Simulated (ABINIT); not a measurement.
Two runs on AlAs (F-43m).

It takes space group F-43m (No. 216, cubic). Conventional cell: a = 5.661 Å, b = 5.661 Å, c = 5.661 Å, α = 90.00°, β = 90.00°, γ = 90.00°. Al has 4 As at 2.45 Å nearest. Nearest to As lie 4 Al at 2.45 Å. Farther neighbours are not listed.

```xyz
2
Lattice="0.0000 2.8304 2.8304 2.8304 0.0000 2.8304 2.8304 2.8304 0.0000" Properties=species:S:1:pos:R:3 pbc="T T T"
Al    0.0000    0.0000    0.0000
As    1.4152    1.4152    1.4152
```

The cell and positions come from the Crystallography Open Database and are kept as given unless a step says otherwise.

The first (ABINIT, G0W0 on PBE, norm-conserving files, 4×4×4 mesh, 131 bands, screening to 163.3 eV, Godby-Needs plasmon pole) moved the gap on the mesh from 1.44 eV to 1.93 eV.

What gap does the second give (ABINIT, evGW0 on PBE, norm-conserving files, 4×4×4 mesh, 131 bands, screening to 163.3 eV, Godby-Needs plasmon pole, carried to self-consistency)?

2.01 eV, that is +0.08 eV from the first. Updating the levels in G widens the gap a little.

The 4×4×4 mesh is coarse for this cell, which bears on the long-range parts of exchange and screening.

The many-body steps are scalar-relativistic: spin-orbit coupling is not in them.

Measured cost of this study's runs, whether or not they are used above (ABINIT, PBE, AlAs, 2 atoms, cutoff 44 Ha), all on 4 MPI ranks of Arm Neoverse V1, shared host:

| run | k-mesh | bands | screening cutoff | frequencies | runs | wall time |
| --- | --- | --- | --- | --- | --- | --- |
| SCF | 6×6×6 | – | – | – | 1 | 14 s |
| states at fixed density | 4×4×4 | 139 | – | – | 1 | 1.7 min |
| screening | 4×4×4 | 131 | 6 Ha | plasmon pole | 1 | 37 s |
| G0W0 self-energy | 4×4×4 | 131 | 6 Ha | plasmon pole | 1 | 9.9 s |
| evGW0 self-energy, one cycle | 4×4×4 | 131 | 6 Ha | plasmon pole | 3 | 73 to 74 s each |

Each time is that of one step. Some steps read the files of earlier runs, which need not all be listed here.

[Paths, hosts, dates, memory and timing lines, banners, echoed tables and standing remarks are left out of the program output.]

[Logs are printed without paths, hosts, clocks, repeated set-up lines and the standing remarks that a program may print on its own settings, such as how far it seeks lower states.]

[Runs of the session that timed out or met a known fault of the program may be left out.]

[Hosts, paths, dates, database ids (printed as entryN), source tags and the programs' standing remarks are cut or masked in the printed files.]

[G0W0 gaps are taken among the corrected bands and points alone; a level outside them can change the order at an edge.]

[Where the unnamed code stands beside ABINIT at settings called matched, ABINIT's density can come from a denser mesh and the files from another edition; pairs whose starting gaps differed by over 0.03 eV were left out, so agreement reads better than it is.]
